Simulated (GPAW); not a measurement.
## GaP: what the settings do to the optical spectrum

How far do the settings move the optical read-outs of GaP?

Main program and level: GPAW 26.7.0; DFT, LDA, plane-wave PAW (GPAW data sets), scalar-relativistic, RPA, optical limit.

## (1) Set-up

The structure is cubic, space group F-43m (No. 216). The conventional cell has a = 5.451 Å, b = 5.451 Å, c = 5.451 Å, α = 90.00°, β = 90.00°, γ = 90.00°. Nearest to Ga lie 4 P at 2.36 Å. Nearest to P lie 4 Ga at 2.36 Å. Farther neighbours are not listed.

Coordinates:

```cif
data_structure
_symmetry_space_group_name_H-M 'P 1'
_symmetry_Int_Tables_number 1
_cell_length_a 3.8541
_cell_length_b 3.8541
_cell_length_c 3.8541
_cell_angle_alpha 60.000
_cell_angle_beta 60.000
_cell_angle_gamma 60.000
_cell_volume 40.48
loop_
_atom_site_label
_atom_site_type_symbol
_atom_site_fract_x
_atom_site_fract_y
_atom_site_fract_z
_atom_site_occupancy
Ga1 Ga 0.00000 0.00000 0.00000 1
P2 P 0.75000 0.75000 0.75000 1
```

## (2) Bands for the response

At the fixed density, many empty bands are solved on the mesh of the response, since the spectrum sums over them.

This step: DFT, LDA, plane-wave PAW (GPAW data sets), scalar-relativistic, bands at fixed density (GPAW 26.7.0).

nscf.py

```python
from ase.dft.bandgap import bandgap
from gpaw import GPAW, FermiDirac

calc = GPAW('gs.gpw').fixed_density(kpts={'size': (11, 11, 11), 'gamma': True}, nbands=42, convergence={'bands': 36},
                                    occupations=FermiDirac(0.001), txt='nscf.txt')
print('gap (eV)', bandgap(calc, output=None)[0])
print('direct gap (eV)', bandgap(calc, direct=True, output=None)[0])
print('top band over the Fermi level (eV)', min(calc.get_eigenvalues(kpt=k)[35] for k in range(len(calc.get_ibz_k_points()))) - calc.get_fermi_level())
calc.write('full.gpw', mode='all')
```

Run with:

```
$ OMP_NUM_THREADS=1 python nscf.py
```

Numbers of over 12 decimals in the logs are rounded to 6 here.

What it wrote:

```text
Diagonalizing LCAO Hamiltonian
Converting LCAO to pw mode
convergence criteria:
- Maximum integral of absolute [eigenst]ate change: 4e-08 eV^2 / valence electron
maximum number of iterations: 150

SCF iterations
|iter     |      energy | eigst |  dens |
|iter:   1||             | +3.98 |       |
|iter:   2||             | +2.52 |       |
|iter:   3||             | +1.46 |       |
[...]
|iter:  13||             | -6.76 |       |
|iter:  14||             | -7.38 |       |
|iter:  15||             | -7.92c|       |
SCF steps: 15
  __  _  _
 | _ |_)|_||  |
 |__||  | ||/\| - 26.7.0

Versions:
  Python: 3.12.14
  ASE:    3.29.0
  Numpy:  2.5.5
  Scipy:  1.18.1
  Libxc:  7.0.0

Input parameters:
  mode=PW(ecut=500.0),
  convergence={'bands': 36},
  gpts=array([20, 20, 20]),
  kpts=MonkhorstPack(size=(11, 11, 11), gamma=True),
  maxiter=150,
  nbands=42,
  occupations=Occupations(name='fermi-dirac', width=0.001, fixmagmom=False),
  parallel={},
  xc=XC(name='LDA')

--- standard output ---
gap (eV) 1.472368
direct gap (eV) 1.686403
top band over the Fermi level (eV) 37.924395
```

It took 73 s on 1 thread of Arm Neoverse N1, shared host; peak memory 0.18 GiB.

Read-outs, printed or worked out from the files:

```
gap on the k-mesh      : 1.472 eV
direct gap on the mesh : 1.686 eV
```

## (3) Dielectric function, RPA

Local fields let the induced charge screen the field inside the cell, which as a rule lowers ε, most along directions where the density is uneven.

This step: DFT, LDA, plane-wave PAW (GPAW data sets), scalar-relativistic, RPA, optical limit (GPAW 26.7.0).

df.py

```python
from gpaw.response.df import DielectricFunction

df = DielectricFunction('full.gpw', frequencies={'type': 'nonlinear', 'domega0': 0.03, 'omega2': 8},
                        ecut=50,
                        eta=0.15,
                        nbands=36,
                        txt='df.txt')
for direction in ['x']:
    df.get_dielectric_function(xc='RPA', direction=direction, filename=f'df_{direction}.csv')
```

Run with:

```
$ OMP_NUM_THREADS=1 python df.py
```

What it wrote:

```text
Using integrator: PointIntegrator
NonLinearFrequencyDescriptor(from 0.000 to 55.235 eV, 478 points)
Nonperiodic BCs:  [False False False]
Using integrator: PointIntegrator
NonLinearFrequencyDescriptor(from 0.000 to 55.235 eV, 478 points)
Nonperiodic BCs:  [False False False]

Calculating chi0 body with:
    Ground state adapter containing:
    Number of spins: 1
    Number of kpoints: 1331
    Number of irreducible kpoints: 56
    Number of completely occupied states: 4
    Number of partially occupied states: 4

    Linear response parametrization:
    q_c: [0.0, 0.0, 0.0]
[...]
Calculating chi0 optical extensions with:
    Ground state adapter containing:
    Number of spins: 1
    Number of kpoints: 1331
    Number of irreducible kpoints: 56
    Number of completely occupied states: 4
    Number of partially occupied states: 4

    Linear response parametrization:
    Number of frequency points: 478
    Planewave cutoff: 50.0
    Number of bands: 36
    Number of planewaves: 27
    Broadening (eta): 0.15
Integrating chi0 head and wings.

Symmetries of q_c:
    Direct symmetries (Uq -> q): 24
    Indirect symmetries (TUq -> q): 24
In total 48 allowed symmetries.

56 groups of equivalent kpoints. 95.792637% reduction.

Integral kind: spectral function wings
```

Elapsed: 6.9 s, on 1 thread; peak memory 0.21 GiB.

Numbers from this step:

* electronic dielectric constant ε∞, mean over x, y and z (by symmetry where fewer were run): 10.44
* main peak of Im epsilon, first axis: 4.348 eV

The Im ε, E ∥ x has structure finer than the step of the table below, so its rows give means over 0.5 eV, whole bins alone (the curve runs from 0 to 14.0 eV). Peaks (eV: height): 2.70: 11.6, 4.33: 27.6, 5.22: 17.3.

Values under the direct gap are tails of Lorentzian lines. The Im ε, E ∥ x by photon energy; means over each step:

```tsv
photon energy (eV)	Im ε, E ∥ x
0.5	0.108
1.0	0.274
1.5	0.943
2.0	1.69
2.5	7.08
3.0	9.19
3.5	11.4
4.0	16.5
4.5	19.1
5.0	13.4
5.5	12.3
6.0	7.19
6.5	5.37
7.0	4.85
7.5	3.63
8.0	2.70
8.5	2.31
9.0	1.88
9.5	2.02
10.0	1.48
10.5	1.41
11.0	1.12
11.5	0.897
12.0	0.830
12.5	0.649
13.0	0.604
13.5	0.519
```

## (4) Scissors of 0.4 eV

The gap is opened by hand; the transitions move up and the static response falls.

Edit df.py of step 3 so:

```diff
@@ -6,2 +6,3 @@
                         nbands=36,
+                        eshift=0.4,
                         txt='df.txt')
```

Run with:

```
$ OMP_NUM_THREADS=1 python df.py
```

What it wrote:

```text
Using integrator: PointIntegrator
NonLinearFrequencyDescriptor(from 0.000 to 55.235 eV, 478 points)
Nonperiodic BCs:  [False False False]
Using integrator: PointIntegrator
NonLinearFrequencyDescriptor(from 0.000 to 55.235 eV, 478 points)
Nonperiodic BCs:  [False False False]

Calculating chi0 body with:
    Ground state adapter containing:
    Number of spins: 1
    Number of kpoints: 1331
    Number of irreducible kpoints: 56
    Number of completely occupied states: 4
    Number of partially occupied states: 4

    Linear response parametrization:
    q_c: [0.0, 0.0, 0.0]
[...]
Calculating chi0 optical extensions with:
    Ground state adapter containing:
    Number of spins: 1
    Number of kpoints: 1331
    Number of irreducible kpoints: 56
    Number of completely occupied states: 4
    Number of partially occupied states: 4

    Linear response parametrization:
    Number of frequency points: 478
    Planewave cutoff: 50.0
    Number of bands: 36
    Number of planewaves: 27
    Broadening (eta): 0.15
Integrating chi0 head and wings.

Symmetries of q_c:
    Direct symmetries (Uq -> q): 24
    Indirect symmetries (TUq -> q): 24
In total 48 allowed symmetries.

56 groups of equivalent kpoints. 95.792637% reduction.

Integral kind: spectral function wings
```

Elapsed: 6.8 s, on 1 thread; peak memory 0.21 GiB.

This step gave:

```
electronic dielectric constant ε∞, mean over x, y and z (by symmetry where fewer were run) : 9.615
main peak of Im epsilon, first axis                                                        : 4.746 eV
```

The Im ε has structure finer than the step of the table below, so its rows give means over 0.5 eV, whole bins alone (the curve runs from 0 to 14.0 eV). Peaks (eV: height): base run 2.70: 11.6, 4.33: 27.6, 5.22: 17.3; scissors of 0.4 eV 3.10: 11.6, 4.75: 27.7, 5.61: 17.3.

The runs together. Im ε against photon energy; means over each step:

```tsv
photon energy (eV)	base run	scissors of 0.4 eV
0.5	0.108	0.0744
1.0	0.274	0.171
1.5	0.943	0.358
2.0	1.69	1.15
2.5	7.08	2.21
3.0	9.19	8.36
3.5	11.4	9.18
4.0	16.5	12.1
4.5	19.1	19.2
5.0	13.4	15.9
5.5	12.3	14.5
6.0	7.19	11.1
6.5	5.37	6.36
7.0	4.85	5.34
7.5	3.63	4.72
8.0	2.70	3.33
8.5	2.31	2.68
9.0	1.88	2.21
9.5	2.02	1.89
10.0	1.48	1.98
10.5	1.41	1.41
11.0	1.12	1.45
11.5	0.897	1.01
12.0	0.830	0.909
12.5	0.649	0.810
13.0	0.604	0.642
13.5	0.519	0.582
```

ε∞ goes from 10.4 to 9.61 and the main peak goes from 4.35 to 4.75 eV, at about the same cost with the bands' step included (this step alone took 6.8 s, against 6.9 s).

## (5) Scissors of 0.8 eV

Edit df.py of step 4 so:

```diff
@@ -6,3 +6,3 @@
                         nbands=36,
-                        eshift=0.4,
+                        eshift=0.8,
                         txt='df.txt')
```

Run with:

```
$ OMP_NUM_THREADS=1 python df.py
```

What it wrote:

```text
Using integrator: PointIntegrator
NonLinearFrequencyDescriptor(from 0.000 to 55.235 eV, 478 points)
Nonperiodic BCs:  [False False False]
Using integrator: PointIntegrator
NonLinearFrequencyDescriptor(from 0.000 to 55.235 eV, 478 points)
Nonperiodic BCs:  [False False False]

Calculating chi0 body with:
    Ground state adapter containing:
    Number of spins: 1
    Number of kpoints: 1331
    Number of irreducible kpoints: 56
    Number of completely occupied states: 4
    Number of partially occupied states: 4

    Linear response parametrization:
    q_c: [0.0, 0.0, 0.0]
[...]
Calculating chi0 optical extensions with:
    Ground state adapter containing:
    Number of spins: 1
    Number of kpoints: 1331
    Number of irreducible kpoints: 56
    Number of completely occupied states: 4
    Number of partially occupied states: 4

    Linear response parametrization:
    Number of frequency points: 478
    Planewave cutoff: 50.0
    Number of bands: 36
    Number of planewaves: 27
    Broadening (eta): 0.15
Integrating chi0 head and wings.

Symmetries of q_c:
    Direct symmetries (Uq -> q): 24
    Indirect symmetries (TUq -> q): 24
In total 48 allowed symmetries.

56 groups of equivalent kpoints. 95.792637% reduction.

Integral kind: spectral function wings
```

It took 6.8 s on 1 thread; peak memory 0.21 GiB.

Read-outs, printed or worked out from the files:

| Quantity | Value |
| --- | --- |
| electronic dielectric constant ε∞, mean over x, y and z (by symmetry where fewer were run) | 8.935 |
| main peak of Im epsilon, first axis | 5.149 eV |

The Im ε has structure finer than the step of the table below, so its rows give means over 0.5 eV, whole bins alone (the curve runs from 0 to 14.0 eV). Peaks (eV: height): base run 2.70: 11.6, 4.33: 27.6, 5.22: 17.3; scissors of 0.8 eV 3.51: 11.7, 5.17: 27.6, 6.02: 17.3.

The runs together. Im ε against photon energy; means over each step:

```tsv
photon energy (eV)	base run	scissors of 0.8 eV
0.5	0.108	0.0543
1.0	0.274	0.120
1.5	0.943	0.219
2.0	1.69	0.449
2.5	7.08	1.30
3.0	9.19	3.01
3.5	11.4	9.00
4.0	16.5	9.59
4.5	19.1	12.6
5.0	13.4	21.8
5.5	12.3	13.1
6.0	7.19	14.9
6.5	5.37	10.1
7.0	4.85	5.82
7.5	3.63	5.25
8.0	2.70	4.54
8.5	2.31	3.11
9.0	1.88	2.64
9.5	2.02	2.11
10.0	1.48	1.96
10.5	1.41	1.89
11.0	1.12	1.39
11.5	0.897	1.43
12.0	0.830	0.937
12.5	0.649	0.912
13.0	0.604	0.776
13.5	0.519	0.646
```

ε∞ goes from 10.4 to 8.93 and the main peak goes from 4.35 to 5.15 eV, at about the same cost with the bands' step included (this step alone took 6.8 s, against 6.9 s).

## (6) Scissors of 1.2 eV

Edit df.py of step 5 so:

```diff
@@ -6,3 +6,3 @@
                         nbands=36,
-                        eshift=0.8,
+                        eshift=1.2,
                         txt='df.txt')
```

Run with:

```
$ OMP_NUM_THREADS=1 python df.py
```

What it wrote:

```text
Using integrator: PointIntegrator
NonLinearFrequencyDescriptor(from 0.000 to 55.235 eV, 478 points)
Nonperiodic BCs:  [False False False]
Using integrator: PointIntegrator
NonLinearFrequencyDescriptor(from 0.000 to 55.235 eV, 478 points)
Nonperiodic BCs:  [False False False]

Calculating chi0 body with:
    Ground state adapter containing:
    Number of spins: 1
    Number of kpoints: 1331
    Number of irreducible kpoints: 56
    Number of completely occupied states: 4
    Number of partially occupied states: 4

    Linear response parametrization:
    q_c: [0.0, 0.0, 0.0]
[...]
Calculating chi0 optical extensions with:
    Ground state adapter containing:
    Number of spins: 1
    Number of kpoints: 1331
    Number of irreducible kpoints: 56
    Number of completely occupied states: 4
    Number of partially occupied states: 4

    Linear response parametrization:
    Number of frequency points: 478
    Planewave cutoff: 50.0
    Number of bands: 36
    Number of planewaves: 27
    Broadening (eta): 0.15
Integrating chi0 head and wings.

Symmetries of q_c:
    Direct symmetries (Uq -> q): 24
    Indirect symmetries (TUq -> q): 24
In total 48 allowed symmetries.

56 groups of equivalent kpoints. 95.792637% reduction.

Integral kind: spectral function wings
```

Elapsed: 7.1 s, on 1 thread; peak memory 0.21 GiB.

This step gave:

```
electronic dielectric constant ε∞, mean over x, y and z (by symmetry where fewer were run) : 8.362
main peak of Im epsilon, first axis                                                        : 5.548 eV
```

The Im ε has structure finer than the step of the table below, so its rows give means over 0.5 eV, whole bins alone (the curve runs from 0 to 14.0 eV). Peaks (eV: height): base run 2.70: 11.6, 4.33: 27.6, 5.22: 17.3; scissors of 1.2 eV 3.89: 11.6, 5.56: 27.7, 6.44: 17.2.

The runs together. Table of Im ε by photon energy; means over each step:

```tsv
photon energy (eV)	base run	scissors of 1.2 eV
0.5	0.108	0.0413
1.0	0.274	0.0891
1.5	0.943	0.154
2.0	1.69	0.261
2.5	7.08	0.577
3.0	9.19	1.42
3.5	11.4	3.99
4.0	16.5	9.40
4.5	19.1	10.2
5.0	13.4	13.4
5.5	12.3	22.7
6.0	7.19	11.8
6.5	5.37	14.8
7.0	4.85	9.07
7.5	3.63	5.58
8.0	2.70	5.13
8.5	2.31	4.33
9.0	1.88	2.94
9.5	2.02	2.58
10.0	1.48	2.03
10.5	1.41	2.04
11.0	1.12	1.76
11.5	0.897	1.40
12.0	0.830	1.37
12.5	0.649	0.911
13.0	0.604	0.903
13.5	0.519	0.734
```

ε∞ goes from 10.4 to 8.36 and the main peak goes from 4.35 to 5.55 eV, at about the same cost with the bands' step included (this step alone took 7.1 s, against 6.9 s).

## (7) Scissors of 1.6 eV

Edit df.py of step 6 so:

```diff
@@ -6,3 +6,3 @@
                         nbands=36,
-                        eshift=1.2,
+                        eshift=1.6,
                         txt='df.txt')
```

Run with:

```
$ OMP_NUM_THREADS=1 python df.py
```

What it wrote:

```text
Using integrator: PointIntegrator
NonLinearFrequencyDescriptor(from 0.000 to 55.235 eV, 478 points)
Nonperiodic BCs:  [False False False]
Using integrator: PointIntegrator
NonLinearFrequencyDescriptor(from 0.000 to 55.235 eV, 478 points)
Nonperiodic BCs:  [False False False]

Calculating chi0 body with:
    Ground state adapter containing:
    Number of spins: 1
    Number of kpoints: 1331
    Number of irreducible kpoints: 56
    Number of completely occupied states: 4
    Number of partially occupied states: 4

    Linear response parametrization:
    q_c: [0.0, 0.0, 0.0]
[...]
Calculating chi0 optical extensions with:
    Ground state adapter containing:
    Number of spins: 1
    Number of kpoints: 1331
    Number of irreducible kpoints: 56
    Number of completely occupied states: 4
    Number of partially occupied states: 4

    Linear response parametrization:
    Number of frequency points: 478
    Planewave cutoff: 50.0
    Number of bands: 36
    Number of planewaves: 27
    Broadening (eta): 0.15
Integrating chi0 head and wings.

Symmetries of q_c:
    Direct symmetries (Uq -> q): 24
    Indirect symmetries (TUq -> q): 24
In total 48 allowed symmetries.

56 groups of equivalent kpoints. 95.792637% reduction.

Integral kind: spectral function wings
```

The job ended after 7 s (1 thread; peak memory 0.21 GiB).

This step gave:

* electronic dielectric constant ε∞, mean over x, y and z (by symmetry where fewer were run): 7.873
* main peak of Im epsilon, first axis: 5.949 eV

The Im ε has structure finer than the step of the table below, so its rows give means over 0.5 eV, whole bins alone (the curve runs from 0 to 14.0 eV). Peaks (eV: height): base run 2.70: 11.6, 4.33: 27.6, 5.22: 17.3; scissors of 1.6 eV 4.33: 11.6, 5.97: 27.6, 6.82: 17.4.

The runs together. Table of Im ε by photon energy; means over each step:

```tsv
photon energy (eV)	base run	scissors of 1.6 eV
0.5	0.108	0.0323
1.0	0.274	0.0686
1.5	0.943	0.115
2.0	1.69	0.182
2.5	7.08	0.304
3.0	9.19	0.771
3.5	11.4	1.53
4.0	16.5	5.40
4.5	19.1	9.50
5.0	13.4	10.9
5.5	12.3	14.6
6.0	7.19	21.6
6.5	5.37	12.2
7.0	4.85	13.8
7.5	3.63	8.21
8.0	2.70	5.49
8.5	2.31	5.04
9.0	1.88	4.05
9.5	2.02	2.82
10.0	1.48	2.49
10.5	1.41	1.97
11.0	1.12	2.08
11.5	0.897	1.64
12.0	0.830	1.42
12.5	0.649	1.28
13.0	0.604	0.916
13.5	0.519	0.884
```

ε∞ goes from 10.4 to 7.87 and the main peak goes from 4.35 to 5.95 eV, at about the same cost with the bands' step included (this step alone took 7 s, against 6.9 s).

## (8) Scissors of 2 eV

A scissors shift moves all empty bands up rigidly, as a cheap stand-in for the quasiparticle correction.

Edit df.py of step 7 so:

```diff
@@ -6,3 +6,3 @@
                         nbands=36,
-                        eshift=1.6,
+                        eshift=2.0,
                         txt='df.txt')
```

Run with:

```
$ OMP_NUM_THREADS=1 python df.py
```

What it wrote:

```text
Using integrator: PointIntegrator
NonLinearFrequencyDescriptor(from 0.000 to 55.235 eV, 478 points)
Nonperiodic BCs:  [False False False]
Using integrator: PointIntegrator
NonLinearFrequencyDescriptor(from 0.000 to 55.235 eV, 478 points)
Nonperiodic BCs:  [False False False]

Calculating chi0 body with:
    Ground state adapter containing:
    Number of spins: 1
    Number of kpoints: 1331
    Number of irreducible kpoints: 56
    Number of completely occupied states: 4
    Number of partially occupied states: 4

    Linear response parametrization:
    q_c: [0.0, 0.0, 0.0]
[...]
Calculating chi0 optical extensions with:
    Ground state adapter containing:
    Number of spins: 1
    Number of kpoints: 1331
    Number of irreducible kpoints: 56
    Number of completely occupied states: 4
    Number of partially occupied states: 4

    Linear response parametrization:
    Number of frequency points: 478
    Planewave cutoff: 50.0
    Number of bands: 36
    Number of planewaves: 27
    Broadening (eta): 0.15
Integrating chi0 head and wings.

Symmetries of q_c:
    Direct symmetries (Uq -> q): 24
    Indirect symmetries (TUq -> q): 24
In total 48 allowed symmetries.

56 groups of equivalent kpoints. 95.792637% reduction.

Integral kind: spectral function wings
```

Wall time 7.2 s (1 thread); peak memory 0.21 GiB.

This step gave:

* electronic dielectric constant ε∞, mean over x, y and z (by symmetry where fewer were run): 7.451
* main peak of Im epsilon, first axis: 6.345 eV

The Im ε has structure finer than the step of the table below, so its rows give means over 0.5 eV, whole bins alone (the curve runs from 0 to 14.0 eV). Peaks (eV: height): base run 2.70: 11.6, 4.33: 27.6, 5.22: 17.3; scissors of 2 eV 4.70: 11.6, 6.33: 27.7, 7.21: 17.4.

The runs together. Table of Im ε by photon energy; means over each step:

```tsv
photon energy (eV)	base run	scissors of 2 eV
0.5	0.108	0.0259
1.0	0.274	0.0544
1.5	0.943	0.0891
2.0	1.69	0.136
2.5	7.08	0.208
3.0	9.19	0.351
3.5	11.4	1.00
4.0	16.5	1.74
4.5	19.1	7.14
5.0	13.4	9.26
5.5	12.3	11.5
6.0	7.19	16.6
6.5	5.37	19.2
7.0	4.85	13.5
7.5	3.63	12.5
8.0	2.70	7.32
8.5	2.31	5.47
9.0	1.88	4.95
9.5	2.02	3.72
10.0	1.48	2.76
10.5	1.41	2.38
11.0	1.12	1.93
11.5	0.897	2.08
12.0	0.830	1.54
12.5	0.649	1.46
13.0	0.604	1.16
13.5	0.519	0.930
```

ε∞ goes from 10.4 to 7.45 and the main peak goes from 4.35 to 6.35 eV, at about the same cost with the bands' step included (this step alone took 7.2 s, against 6.9 s).

## (9) The ladder

Times include the step that made the bands; memory is that of the last step alone.

Times are for 1 thread of Arm Neoverse N1, shared host. The runs compared:

```tsv
no.	run	electronic dielectric constant ε∞, mean over x, y and z (by symmetry where fewer were run)	main peak of Im epsilon, first axis (eV)	time	memory (GiB)
1	dielectric function, RPA	10.44	4.348	80 s	0.21
2	scissors of 0.4 eV	9.615	4.746	80 s	0.21
3	scissors of 0.8 eV	8.935	5.149	80 s	0.21
4	scissors of 1.2 eV	8.362	5.548	80 s	0.21
5	scissors of 1.6 eV	7.873	5.949	80 s	0.21
6	scissors of 2 eV	7.451	6.345	80 s	0.21
```

## (10) What came out

```json
{
 "electronic dielectric constant ε∞, mean over x, y and z (by symmetry where fewer were run) (RPA)": "10.4",
 "main peak of Im epsilon, first axis": "4.35 eV"
}
```

What this shows: ε∞ moves most in “scissors of 2 eV” (-29 %), “scissors of 1.6 eV” (-25 %) and “scissors of 1.2 eV” (-20 %). On the mesh the gap is 1.47 eV and the least direct gap 1.69 eV, so on this mesh the band edges lie at different points. Across the runs of step 9 the electronic dielectric constant ε∞, mean over x, y and z (by symmetry where fewer were run) runs from 7.45 (scissors of 2 eV) to 10.4 (dielectric function, RPA). Excitons and phonon-assisted transitions are missing; LDA gaps are as a rule too small, which pulls the onset down and ε∞ up. The sum runs over mesh points, so small or evenly spaced maxima can still be ripples of the mesh.

[Machine, clock and banner lines and Python warnings are left out of the logs.]

[Logs are printed without paths, hosts, clocks, repeated set-up lines and the standing remarks that a program may print on its own settings, such as how far it seeks lower states.]

[Hosts, paths, dates, database ids (printed as entryN), source tags and the programs' standing remarks are cut or masked in the printed files.]
